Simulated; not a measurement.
In doubt: masses and optical values from hybrid runs of this build are listed as unsure, which bears on the screening that GW takes from such a start.

Rows from a G0W0 calculation on CaSnO3 (R-3) (G0W0 on HSE06, plane waves, PAW; 4×4×4 mesh, 853 empty bands, screening to 200 eV, hard PAW files), in eV. Spin-orbit coupling is left out.

```tsv
row	Σx	Σc	Vxc	Z
A	-26.09	3.68	-21.91	0.80
B	-10.57	-3.50	-14.58	0.86
C	-7.13	-4.48	-12.59	0.85
D	-11.71	-3.62	-15.97	0.85
E	-26.50	3.71	-22.31	0.80
F	-6.79	-4.36	-12.04	0.86
```

**Question.** Which rows are filled states and which are empty ones, and how can one tell?

Filled: A and E. Empty: B, C, D and F. The sign of Σc tells: for a filled state bare exchange, which holds its interaction with itself, lies below Vxc (Σx − Vxc is -4.2 eV or lower here) and screening gives part back as a positive Σc. For an empty state Σx lies above Vxc (+4.0 eV or more) and the Coulomb hole leaves Σc negative.

Run time: 7 min on 1 × NVIDIA H100 80GB HBM3 (shared by up to 3 runs) with 3 threads of AMD EPYC 7R13 (Zen 3), shared host (G0W0, HSE06, CaSnO3, 10 atoms, k-mesh 4×4×4, cutoff 930 eV, 853 empty bands, screening cutoff 200 eV, contour deformation).

[Paths, hosts, dates, memory and timing lines, banners, echoed tables and standing remarks are left out of the program output.]

[Logs are printed without paths, hosts, clocks, repeated set-up lines and the standing remarks that a program may print on its own settings, such as how far it seeks lower states.]

[Runs of the session that timed out or met a known fault of the program may be left out.]

[Cells called generated may have been cut or substituted from an entry of the Crystallography Open Database or the Materials Project.]

[Hosts, paths, dates, database ids (printed as entryN), source tags and the programs' standing remarks are cut or masked in the printed files.]
